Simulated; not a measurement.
# MgO (P-6m2): phonons and vibrational spectra

Wanted: phonon frequencies of MgO (P-6m2) and what follows from them.

Main program and level: unnamed code; DFT PBEsol, scalar-relativistic, plane waves, PAW; PAW set soft_1.

## Step 1: Set-up

Symmetry: P-6m2, No. 187, hexagonal system. Conventional cell: a = 2.938 Å, b = 2.938 Å, c = 2.680 Å, α = 90.00°, β = 90.00°, γ = 120.00°. Mg has 6 O at 2.16 Å nearest. Nearest to O lie 6 Mg at 2.16 Å. Farther neighbours and most contacts between anions are not listed.

## Step 2: Relaxation

Harmonic phonons are second derivatives at a point where the forces vanish, and they are wanted at zero stress, so atoms and cell are relaxed first.

Input file input.yaml:

```yaml
crystal:
  lattice:
    - [2.9380209034, 0.0, 0.0]
    - [-1.4690104517, 2.5444007392, 0.0]
    - [0.0, 0.0, 2.67968]
  atoms:
    - { symbol: Mg, position: [0.0, 0.0, 0.0] }
    - { symbol: O, position: [0.33333333, 0.66666667, 0.5] }
kpoints:
  mp_grid: { grid: [9, 9, 8] }
hamiltonian:
  xc: pbesol
  pseudopotentials: { kind: paw, paw: { folder: soft_1 }, xc_functional: pbe }
scf:
  occupations: { method: gaussian, width: 0.02 }
output:
  forces: true
  stress: true
  eigenvalues: true
relax:
  adjacent_minimum: "off"
  f_tol: 0.005
  max_steps: 80
  cell: { stress_tol: 0.05 }
```

Run with:

```sh
$ dft run input.yaml --threads 4 --pin off --max-ram 10240MiB --backend cpu --events-out ev --progress --plain --runs-dir out
```

Numbers of over 12 decimals in the logs are rounded to 6 here.

The log of the run:

```text
Engine: dft, aarch64-unknown-linux-gnu
Pseudopotentials: kind: paw
Pseudopotential: Mg, paw, valence charge 10, recommended cutoff 420 eV (normal), soft_1/Mg.paw
Pseudopotential: O, paw, valence charge 6, recommended cutoff 420 eV (normal), soft_1/O.paw
Functional definition: PBEsol
  exchange = pbesol_x
  correlation = pbesol_c
Crystal: 2 atoms, lattice volume = 20.032 Å³
Basis set: ecut = 420 eV, 393 PW (Γ), exchange–correlation on 40×40×36 points (8 copies of the dense FFT grid, shifted against one another)
Bands: 12, of which v1, the nominal top of the filled ones, is band 8 counted from 1 (7 counted from 0)
Symmetry: 12 space group operations
Space group: P-6m2 (ITA 187), of the structure as read, at distance tolerance 2.7e-5 Å
k-points: 60 of 648 (time reversal used)
Non-local potential: Mg, projectors of the file, l = 0: 3, l = 1: 2, l = 2: 1
Non-local potential: O, projectors of the file, l = 0: 2, l = 1: 2, l = 2: 1
PAW form: soft (Blöchl's): semilocal exchange-correlation on the pseudo side does not see the compensation charge
PAW frozen core: Mg, regenerated for the run's functional, and the local potential with it (the file was generated under x = pbe(κ = 0.804, μ = 0.219515), c = pbe(β = 0.066725))
PAW frozen core: O, regenerated for the run's functional, and the local potential with it (the file was generated under x = pbe(κ = 0.804, μ = 0.219515), c = pbe(β = 0.066725))
PAW one-centre angular grid: Mg, 110 points (default); XC on 64 Gauss nodes
PAW one-centre angular grid: O, 110 points (default); XC on 64 Gauss nodes
Initial density: superposition of atomic densities (chi_scale 0.1, normalization cell, long waves kept (reshape's long-wave potential 0.00 eV rms))
Initial wavefunctions: pseudopotential atomic-orbital guess
Functional: x = pbesol(κ = 0.804, μ = 0.123457), c = pbesol(β = 0.046)
SCF iter   1: F=—  HF=-2475.233362 eV  |F-HF|=—  |Δ(HF+E_count)|=         —  Δρ=7.16e-2  dr2=5.59e-1  ethr=3.10e-3  ⟨swp⟩=6.0  Hψ=4377  notcnv=0
preconditioner: auto → none  [insulator: Δε(μ)=2.664 eV  Ē_g=17.337 eV  σ=0.020 eV  W_gap=1.00  n_scr=8 (ndim 8)  ℏωp=23.5 eV  f_vac=0.000  D(μ)=0.00/eV (n_scr^D=0)  ε∞_Penn≈2.8]
SCF iter   2: F=—  HF=-2475.154424 eV  |F-HF|=—  |Δ(HF+E_count)|=   7.89e-2  Δρ=2.66e-2  dr2=9.07e-2  ethr=3.10e-3  ⟨swp⟩=2.7  Hψ=1580  notcnv=0
SCF iter   3: F=—  HF=-2475.182476 eV  |F-HF|=—  |Δ(HF+E_count)|=   2.81e-2  Δρ=4.79e-3  dr2=4.08e-3  ethr=5.67e-4  ⟨swp⟩=3.1  Hψ=1256  notcnv=0  defer=1
SCF iter   4: F=—  HF=-2475.184431 eV  |F-HF|=—  |Δ(HF+E_count)|=   1.96e-3  Δρ=3.84e-4  dr2=2.34e-5  ethr=2.55e-5  ⟨swp⟩=2.7  Hψ=1334  notcnv=0
SCF iter   5: F=—  HF=-2475.184406 eV  |F-HF|=—  |Δ(HF+E_count)|=   2.48e-5  Δρ=9.57e-5  dr2=1.12e-6  ethr=1.46e-7  ⟨swp⟩=2.2  Hψ=1066  notcnv=0
SCF iter   6: F=-2475.184406 eV  HF=-2475.184406 eV  |F-HF|=3.01e-9  |Δ(HF+E_count)|=   3.51e-7  Δρ=5.96e-6  dr2=2.56e-9  ethr=6.25e-10  ⟨swp⟩=6.0  Hψ=3568  notcnv=0
SCF 1 converged in 6 iterations: F = -2475.184406 eV  dr2 = 2.56e-9
  greatest PAW one-centre occupation: 1.000 electrons in one spin orbital (limit 2), on the Mg atom at site 0 (counted from 0), in its partial waves of l = 0
relax step   1: F+E_penalty+E_count = -2475.18440604 eV  Δ(F+E_penalty+E_count) = +0.000e0 eV  max|allowed force component| = 7.922e-17 eV/Å  Δτ_max = 0.0000 Å  P = -3.807 GPa  Ω = 20.032 Å³  (6 SCF iters, dr2 threshold 1.00e-7 eV, accepted)
Crystal: 2 atoms, lattice volume = 19.775 Å³
Initial density: handed on by an earlier stage of this run
Initial wavefunctions: those handed on with the density
iter 1 solved again at ethr=1.50e-6 eV; its pass at ethr=3.10e-3 eV (dr2=2.40e-4 eV) is discarded
SCF iter   1: F=—  HF=-2475.189609 eV  |F-HF|=—  |Δ(HF+E_count)|=         —  Δρ=1.26e-3  dr2=2.35e-4  ethr=1.50e-6  ⟨swp⟩=2.0  Hψ=5311  notcnv=0
preconditioner: auto → none  [insulator: Δε(μ)=3.045 eV  Ē_g=17.665 eV  σ=0.020 eV  W_gap=1.00  n_scr=8 (ndim 8)  ℏωp=23.6 eV  f_vac=0.000  D(μ)=0.00/eV (n_scr^D=0)  ε∞_Penn≈2.8]
SCF iter   2: F=—  HF=-2475.189565 eV  |F-HF|=—  |Δ(HF+E_count)|=   4.43e-5  Δρ=4.58e-4  dr2=3.26e-5  ethr=1.47e-6  ⟨swp⟩=2.6  Hψ=1010  notcnv=0
SCF iter   3: F=—  HF=-2475.189547 eV  |F-HF|=—  |Δ(HF+E_count)|=   1.74e-5  Δρ=7.41e-5  dr2=7.48e-7  ethr=2.04e-7  ⟨swp⟩=2.2  Hψ=887  notcnv=0
iter 4 did not close the SCF: its close was put off for the readings that it lacked (scf_convergence_deferred on its scf_iter line)
SCF iter   4: F=-2475.189548 eV  HF=-2475.189548 eV  |F-HF|=2.53e-9  |Δ(HF+E_count)|=   2.79e-7  Δρ=5.57e-6  dr2=6.50e-9  ethr=4.68e-9  ⟨swp⟩=2.4  Hψ=961  notcnv=0
iter 5 did not close the SCF: its close was put off for the readings that it lacked (scf_convergence_deferred on its scf_iter line)
SCF iter   5: F=-2475.189548 eV  HF=-2475.189548 eV  |F-HF|=1.71e-10  |Δ(HF+E_count)|=  3.60e-10  Δρ=1.49e-6  dr2=1.81e-10  ethr=4.06e-11  ⟨swp⟩=2.8  Hψ=1127  notcnv=0
SCF iter   6: F=-2475.189548 eV  HF=-2475.189548 eV  |F-HF|=4.55e-13  |Δ(HF+E_count)|=  7.37e-11  Δρ=1.17e-7  dr2=7.43e-13  ethr=1.13e-12  ⟨swp⟩=1.0  Hψ=2156  notcnv=0
SCF 2 converged in 6 iterations: F = -2475.189548 eV  dr2 = 7.43e-13
relax step   2: F+E_penalty+E_count = -2475.18954754 eV  Δ(F+E_penalty+E_count) = -5.141e-3 eV  max|allowed force component| = 3.383e-17 eV/Å  Δτ_max = 0.0000 Å  P = -2.101 GPa  Ω = 19.775 Å³  energy of the carried Pulay correction = +6.236e-4 eV  (6 SCF iters, dr2 threshold 2.00e-7 eV, accepted)
Crystal: 2 atoms, lattice volume = 19.465 Å³
iter 1 solved again at ethr=3.22e-6 eV; its pass at ethr=3.10e-3 eV (dr2=5.16e-4 eV) is discarded
SCF iter   1: F=—  HF=-2475.192281 eV  |F-HF|=—  |Δ(HF+E_count)|=         —  Δρ=1.86e-3  dr2=5.14e-4  ethr=3.22e-6  ⟨swp⟩=2.2  Hψ=5288  notcnv=0
preconditioner: auto → none  [insulator: Δε(μ)=3.151 eV  Ē_g=17.841 eV  σ=0.020 eV  W_gap=1.00  n_scr=8 (ndim 8)  ℏωp=23.8 eV  f_vac=0.000  D(μ)=0.00/eV (n_scr^D=0)  ε∞_Penn≈2.8]
SCF iter   2: F=—  HF=-2475.192168 eV  |F-HF|=—  |Δ(HF+E_count)|=   1.13e-4  Δρ=6.37e-4  dr2=6.47e-5  ethr=3.21e-6  ⟨swp⟩=2.5  Hψ=908  notcnv=0
SCF iter   3: F=—  HF=-2475.192142 eV  |F-HF|=—  |Δ(HF+E_count)|=   2.58e-5  Δρ=1.01e-4  dr2=1.41e-6  ethr=4.05e-7  ⟨swp⟩=2.1  Hψ=861  notcnv=0
iter 4 did not close the SCF: its close was put off for the readings that it lacked (scf_convergence_deferred on its scf_iter line)
SCF iter   4: F=-2475.192143 eV  HF=-2475.192143 eV  |F-HF|=3.71e-9  |Δ(HF+E_count)|=   3.42e-7  Δρ=8.23e-6  dr2=1.16e-8  ethr=8.80e-9  ⟨swp⟩=2.2  Hψ=901  notcnv=0
iter 5 did not close the SCF: its close was put off for the readings that it lacked (scf_convergence_deferred on its scf_iter line)
SCF iter   5: F=-2475.192143 eV  HF=-2475.192143 eV  |F-HF|=3.28e-10  |Δ(HF+E_count)|=  5.77e-10  Δρ=1.97e-6  dr2=2.81e-10  ethr=7.27e-11  ⟨swp⟩=2.5  Hψ=1136  notcnv=0
SCF iter   6: F=-2475.192143 eV  HF=-2475.192143 eV  |F-HF|=4.55e-13  |Δ(HF+E_count)|=  1.62e-10  Δρ=2.01e-7  dr2=3.20e-12  ethr=1.76e-12  ⟨swp⟩=1.0  Hψ=2159  notcnv=0
SCF 3 converged in 6 iterations: F = -2475.192143 eV  dr2 = 3.20e-12
relax step   3: F+E_penalty+E_count = -2475.19214272 eV  Δ(F+E_penalty+E_count) = -2.595e-3 eV  max|allowed force component| = 4.467e-17 eV/Å  Δτ_max = 0.0000 Å  P = +0.300 GPa  Ω = 19.465 Å³  energy of the carried Pulay correction = +1.392e-3 eV  (6 SCF iters, dr2 threshold 2.00e-7 eV, accepted)
[...]
relax step   4: F+E_penalty+E_count = -2475.19220722 eV  Δ(F+E_penalty+E_count) = -6.450e-5 eV  max|allowed force component| = 3.325e-17 eV/Å  Δτ_max = 0.0000 Å  P = +0.018 GPa  Ω = 19.494 Å³  energy of the carried Pulay correction = +1.318e-3 eV  (6 SCF iters, dr2 threshold 2.00e-7 eV, accepted)
[...]
relax step   5: F+E_penalty+E_count = -2475.19220178 eV  Δ(F+E_penalty+E_count) = +5.440e-6 eV  max|allowed force component| = 4.438e-17 eV/Å  Δτ_max = 0.0000 Å  P = +0.001 GPa  Ω = 19.497 Å³  energy of the carried Pulay correction = +1.311e-3 eV  (6 SCF iters, dr2 threshold 1.95e-8 eV, accepted)
[...]
relax step   6: F+E_penalty+E_count = -2475.19110446 eV  Δ(F+E_penalty+E_count) = +1.097e-3 eV  max|allowed force component| = 5.349e-17 eV/Å  Δτ_max = 0.0000 Å  P = -0.117 GPa  Ω = 19.497 Å³  stress off target by 1.20e-1 GPa  SCF on the basis re-selected at this cell (its energy is not comparable with the rows above)  (6 SCF iters)
[...]
relax step   7: F+E_penalty+E_count = -2475.19114760 eV  Δ(F+E_penalty+E_count) = -4.313e-5 eV  max|allowed force component| = 1.107e-16 eV/Å  Δτ_max = 0.0000 Å  P = -0.000 GPa  Ω = 19.481 Å³  energy of the carried Pulay correction = +3.743e-5 eV  (6 SCF iters, dr2 threshold 3.59e-8 eV, accepted)
iter 1 solved again at ethr=1.03e-7 eV; its pass at ethr=3.10e-3 eV (dr2=1.65e-5 eV) is discarded
SCF iter   1: F=—  HF=-2475.191126 eV  |F-HF|=—  |Δ(HF+E_count)|=         —  Δρ=7.58e-6  dr2=1.70e-9  ethr=1.03e-7  ⟨swp⟩=3.1  Hψ=6432  notcnv=0
eigensolver tolerance schedule: the retry pair's looser diagonalisation over-reported the residual by 9686.30 of it (diagonalisation noise at 0.47 of the residual, at the tolerance the schedule requests for it); recorded, not acted on — ethr = c·dr2/N_el stays at c = 1.0e-1
preconditioner: auto → none  [insulator: Δε(μ)=3.142 eV  Ē_g=17.822 eV  σ=0.020 eV  W_gap=1.00  n_scr=8 (ndim 8)  ℏωp=23.8 eV  f_vac=0.000  D(μ)=0.00/eV (n_scr^D=0)  ε∞_Penn≈2.8]
SCF iter   2: F=—  HF=-2475.191105 eV  |F-HF|=—  |Δ(HF+E_count)|=   2.13e-5  Δρ=3.17e-6  dr2=2.62e-10  ethr=1.06e-11  ⟨swp⟩=3.1  Hψ=1429  notcnv=0
SCF iter   3: F=—  HF=-2475.191105 eV  |F-HF|=—  |Δ(HF+E_count)|=  5.09e-10  Δρ=9.57e-7  dr2=2.15e-11  ethr=1.64e-12  ⟨swp⟩=3.0  Hψ=1096  notcnv=0
iter 4 did not close the SCF: its close was put off for the readings that it lacked (scf_convergence_deferred on its scf_iter line)
SCF iter   4: F=-2475.191105 eV  HF=-2475.191105 eV  |F-HF|=0.00e0  |Δ(HF+E_count)|=  5.68e-11  Δρ=6.87e-8  dr2=3.03e-13  ethr=1.00e-12  ⟨swp⟩=1.0  Hψ=720  notcnv=0
iter 5 did not close the SCF: its close was put off for the readings that it lacked (scf_convergence_deferred on its scf_iter line)
SCF iter   5: F=-2475.191105 eV  HF=-2475.191105 eV  |F-HF|=4.55e-13  |Δ(HF+E_count)|=  9.09e-13  Δρ=2.19e-8  dr2=3.04e-14  ethr=1.00e-12  ⟨swp⟩=1.0  Hψ=720  notcnv=0
iter 6 did not close the SCF: its close was put off for the readings that it lacked (scf_convergence_deferred on its scf_iter line)
SCF iter   6: F=-2475.191105 eV  HF=-2475.191105 eV  |F-HF|=4.55e-13  |Δ(HF+E_count)|=  9.09e-13  Δρ=2.86e-9  dr2=6.50e-16  ethr=1.00e-12  ⟨swp⟩=1.0  Hψ=720  notcnv=0
iter 7 did not close the SCF: its close was put off for the readings that it lacked (scf_convergence_deferred on its scf_iter line)
SCF iter   7: F=-2475.191105 eV  HF=-2475.191105 eV  |F-HF|=9.09e-13  |Δ(HF+E_count)|=  9.09e-13  Δρ=7.44e-10  dr2=3.09e-17  ethr=1.00e-12  ⟨swp⟩=1.0  Hψ=720  notcnv=0
SCF iter   8: F=-2475.191105 eV  HF=-2475.191105 eV  |F-HF|=0.00e0  |Δ(HF+E_count)|=  4.55e-13  Δρ=1.91e-10  dr2=2.10e-18  ethr=1.00e-12  ⟨swp⟩=1.9  Hψ=1734  notcnv=0
SCF 8 converged in 8 iterations: F = -2475.191105 eV  dr2 = 2.10e-18
relax step   8: F+E_penalty+E_count = -2475.19110484 eV  Δ(F+E_penalty+E_count) = +4.276e-5 eV  max|allowed force component| = 1.107e-16 eV/Å  Δτ_max = 0.0000 Å  P = -0.003 GPa  Ω = 19.481 Å³  stress off target by 2.77e-3 GPa  SCF on the basis re-selected at this cell (its energy is not comparable with the rows above)  (8 SCF iters)
basis re-selected at this cell: Δ(F+E_penalty+E_count) = +4.276e-5 eV, ΔP = -0.002 GPa vs the last step (what re-selecting the basis moved, of the pressure what is left beyond the Pulay correction that the steps carried, after the strain that the cell walked since its last selection, with what the two solves' SCF thresholds leave and, on support functions, any second-order correction that the steps lacked; it is no m [...]
SCF converged after 8 iterations
Free energy (F): -2475.191105 eV
Harris-Foulkes:  -2475.191105 eV  (|F-HF|=0.00e0)
Internal energy: -2475.191105 eV  (E = F + TS)
E sigma→0 (E₀):  -2475.191105 eV
Fermi energy:    9.628123 eV
--- Per-component energies (eV) ---
  E_band       = -301.368904
  E_kinetic    = 242.068459
  E_local      = -1731.283137  (includes V_loc(G=0)·N_el)
  E_nonlocal   = 247.689788
  E_hartree    = 576.201971
  E_xc         = -99.129501
  E_vxc        = -127.676110  (∫ρ·V_xc dr)
  E_paw        = -446.265776  (= ΣΔE_a)
  E_vpaw       = -84.572482  (= ΣTr[D̂ρ^β])
  E_aug_tail   = 0.000636  (compensation charges beyond the density's cutoff)
  E_ewald      = -1264.567695
  E_core_change = 0.094150  (= ΣΔE_core)
  E_smearing   = -0.000000  (= −TS)
  E_closure    = -0.000000  (closes the sum)
  Σ components = -2475.191105   (vs F -2475.191105, Δ=0.00e0)
--- Forces (eV/Å), atoms counted from 1 ---
  atom   1  Mg    -0.00000000    -0.00000000     0.00000000
  atom   2  O      0.00000000     0.00000000    -0.00000000
  max |Σ_I F_I| component: 2.04e-16 eV/Å
--- Stress (GPa, compression-positive) ---
       -0.002767      -0.000000       0.000000
       -0.000000      -0.002767       0.000000
        0.000000       0.000000      -0.002306
  P = ⅓ Tr σ = -0.0026 GPa (-0.026 kbar)
--- Band table (eV; the first three rows and the last of 60) ---
  k-point 0: bands = [... 4 lower, -9.4417, 7.4496, 7.4496, 7.6435, 11.1989, 19.8597, 23.7859, 23.7859]
  k-point 1: bands = [... 4 lower, -9.2918, 6.5222, 7.5217, 7.5217, 12.0514, 20.0213, 23.9803, 23.9803]
  k-point 2: bands = [... 4 lower, -8.9011, 4.6283, 7.7013, 7.7013, 13.4963, 19.7822, 24.5368, 24.5368]
  k-point 59: bands = [... 4 lower, -7.4178, 4.4365, 5.4770, 5.4911, 14.3480, 18.7699, 21.7078, 22.8754]
--- Relaxed structure (6 steps of the walk, 6 accepted, 2 SCFs on fresh bases) ---
  F+E_penalty+E_count = -2475.19110484 eV   max|allowed force component| = 1.107e-16 eV/Å   (the final SCF, on the basis selected at the relaxed cell)
  cell:  # Å, volume = 19.4811 Å³
    - [2.909390, 0, 9.789584548175221e-19]
    - [-1.454695, 2.519606, -4.894792274087612e-19]
    - [8.928783961906444e-19, 0, 2.657539]
  atoms:
    - { symbol: Mg, position: [-1.8503717008154225e-17, 1.8503717008154228e-17, 0] }
    - { symbol: O, position: [0.333333, 0.666667, 0.500000] }
```

Run time: 4.4 s. Hardware: 4 threads of Arm Neoverse V1, shared host; peak memory 0.28 GiB.

Relaxation path:

| step | energy less that of the first step (eV) | largest force component (eV/Å) | pressure (GPa) | volume (Å³) |
| --- | --- | --- | --- | --- |
| 1 | 0.0000 | 0.0000 | -3.81 | 20.03 |
| 2 | -0.0051 | 0.0000 | -2.10 | 19.77 |
| 3 | -0.0077 | 0.0000 | 0.30 | 19.46 |
| 4 | -0.0078 | 0.0000 | 0.02 | 19.49 |
| 5 | -0.0078 | 0.0000 | 0.00 | 19.50 |
| 6* | -0.0067 | 0.0000 | -0.12 | 19.50 |
| 7 | -0.0067 | 0.0000 | 0.00 | 19.48 |
| 8* | -0.0067 | 0.0000 | 0.00 | 19.48 |

Relaxation steps marked * repeat the geometry before them on a plane-wave basis chosen anew for their cell, so energy and pressure can jump there.

Forces are held to the 12 operations that the run works with; a distortion that breaks them can't arise in this run.

| conventional cell, symmetrised | before | after | change |
| --- | --- | --- | --- |
| a (Å) | 2.938 | 2.909 | -1.0 % |
| b (Å) | 2.938 | 2.909 | -1.0 % |
| c (Å) | 2.680 | 2.658 | -0.8 % |
| volume (Å³/atom) | 10.02 | 9.74 | -2.7 % |

Final coordinates:

```cif
data_structure
_symmetry_space_group_name_H-M 'P 1'
_symmetry_Int_Tables_number 1
_cell_length_a 2.9094
_cell_length_b 2.9094
_cell_length_c 2.6575
_cell_angle_alpha 90.000
_cell_angle_beta 90.000
_cell_angle_gamma 120.000
_cell_volume 19.48
loop_
_atom_site_label
_atom_site_type_symbol
_atom_site_fract_x
_atom_site_fract_y
_atom_site_fract_z
_atom_site_occupancy
Mg1 Mg 0.00000 0.00000 0.00000 1
O2 O 0.33333 0.66667 0.50000 1
```

A gap read on the k-mesh alone can miss the band edges.

This step gave:

```yaml
pressure: -0.002613 GPa
gap_on_the_k_mesh: 3.142 eV
volume_per_atom: 9.741 Å³
direct_gap_on_mesh: 3.555 eV
```

In this step the volume went from 10.02 to 9.74 Å³/atom.

## Step 3: Relaxing to small forces for the phonons, k-mesh 12×12×8

Phonons need a cell at rest on their own settings, so the relaxation is repeated with tight tolerances on forces and stress, using the mesh and the filling of the phonon run that follows.

input.yaml, the sections that differ from step 2:

```yaml
crystal:
  lattice:
    - [2.9093904362, 0.0, 0.0]
    - [-1.4546952181, 2.5196060273, 0.0]
    - [0.0, 0.0, 2.6575389814]
  atoms:
    - { symbol: Mg, position: [0.0, 0.0, 0.0] }
    - { symbol: O, position: [0.3333333333, 0.6666666667, 0.5] }
kpoints:
  mp_grid: { grid: [12, 12, 8] }
scf:
  occupations: { method: fixed }
relax:
  adjacent_minimum: "off"
  f_tol: 0.001
  max_steps: 60
  cell: { stress_tol: 0.01 }
# hamiltonian, output: as in step 2
```

The log of the run:

```text
[...]
Crystal: 2 atoms, lattice volume = 19.481 Å³
Basis set: ecut = 420 eV, 393 PW (Γ), exchange–correlation on 40×40×36 points (8 copies of the dense FFT grid, shifted against one another)
Bands: 12, of which v1, the nominal top of the filled ones, is band 8 counted from 1 (7 counted from 0)
Symmetry: 12 space group operations
[...]
k-points: 95 of 1152 (time reversal used)
[...]
k-point 94: bands = [... 4 lower, -7.4178, 4.4365, 5.4770, 5.4911, 14.3480, 18.7699, 21.7078, 22.8753]
--- Relaxed structure (1 steps of the walk, 1 accepted, 1 SCFs on fresh bases) ---
[...]
cell:  # Å, volume = 19.4811 Å³
    - [2.909390, 0.0, 0.0]
    - [-1.454695, 2.519606, 0.0]
    - [0.0, 0.0, 2.6575389814]
  atoms:
    - { symbol: Mg, position: [0.0, -3.7007434155248937e-17, 0.0] }
    - { symbol: O, position: [0.333333, 0.666667, 0.500000] }
[key lines of the parts left out:]
SCF converged after 5 iterations
Free energy (F): -2475.191131 eV
Fermi energy:    8.057236 eV
P = ⅓ Tr σ = 0.0001 GPa (0.001 kbar)
```

Run time: 1.7 s. Hardware: 4 threads; peak memory 0.29 GiB.

Little changed from the start: no atom moved by 0.005 Å and no cell edge by 0.1 %.

This step gave:

```yaml
pressure: 1.20e-4 GPa
```

The forces vanish by symmetry and the pressure is 0.000 GPa, within the tolerances set. The cell now holds 9.74 Å³/atom.

## Step 4: A first phonon run

The phonons are first tried on the mesh that the gap suggested.

input.yaml, as its differences from that of step 3:

```diff
@@ -16,9 +16,6 @@
 output:
-  forces: true
-  stress: true
   eigenvalues: true
-relax:
-  adjacent_minimum: "off"
-  f_tol: 0.001
-  max_steps: 60
-  cell: { stress_tol: 0.01 }
+phonons:
+  method: dfpt
+  dielectric: true
+  rigid_motions: translations
```

The log of the run:

```text
[...]
Crystal: 2 atoms, lattice volume = 19.481 Å³
Basis set: ecut = 420 eV, 393 PW (Γ), exchange–correlation on 40×40×36 points (8 copies of the dense FFT grid, shifted against one another)
Bands: 12, of which v1, the nominal top of the filled ones, is band 8 counted from 1 (7 counted from 0)
Symmetry: 12 space group operations
k-points: 320 of 1152 (irreducible under 2 space group operations, time reversal used)
[...]
optical modes at Γ + LO–TO along q̂ = [1.0000, 0.0000, 0.0000]:
      ω (cm⁻¹)  modes    IR ((D/Å)²/amu)
[...]
optical modes at Γ + LO–TO along q̂ = [0.0000, 1.0000, 0.0000]:
      ω (cm⁻¹)  modes    IR ((D/Å)²/amu)
[...]
337.07      1            10.5542
        637.16      1             9.4001
  optical modes at Γ + LO–TO along q̂ = [0.0000, 0.0000, 1.0000]:
      ω (cm⁻¹)  modes    IR ((D/Å)²/amu)
        327.46      2            18.8002
        665.22      1            10.5542
[key lines of the parts left out:]
SCF converged after 8 iterations
Free energy (F): -2475.191131 eV
Fermi energy:    8.057239 eV
```

Wall time 21 s (4 threads); peak memory 0.67 GiB; 78 s of CPU time.

Numbers from this step:

* sum-rule residual before enforcement: 9.81e-5 eV/Å²
* miss of the charge sum rule: 0.001186 e
* estimated error of the dielectric tensor: 0.01311
* estimated error of the Born charges: 0.01685 e
* point group: -6m2
* highest optical mode at the zone centre (no LO-TO term): 337.1 cm⁻¹
* lowest optical zone-centre mode: 327.5 cm⁻¹
* mean high-frequency dielectric constant: 3.468
* largest Born charge (third of the trace): 2.022 e
* mean static dielectric constant: 13.26
* top of the zone-centre spectrum with the field: 665.2 cm⁻¹

The highest optical mode at Γ without the field comes at 337.1 cm⁻¹, but the log warns of the mesh: “the force constants stand on the 12×12×8 k-mesh, whose period is 12.80 times the interband length at k = (0.0000, 0.0000, 0.0000), direct gap 3.555 eV, under 14: take them and everything formed from them as unconverged”.

[end of part 1 of 4]

[Logs are printed without paths, hosts, clocks, repeated set-up lines and the standing remarks that a program may print on its own settings, such as how far it seeks lower states.]

[Hosts, paths, dates, database ids (printed as entryN), source tags and the programs' standing remarks are cut or masked in the printed files.]
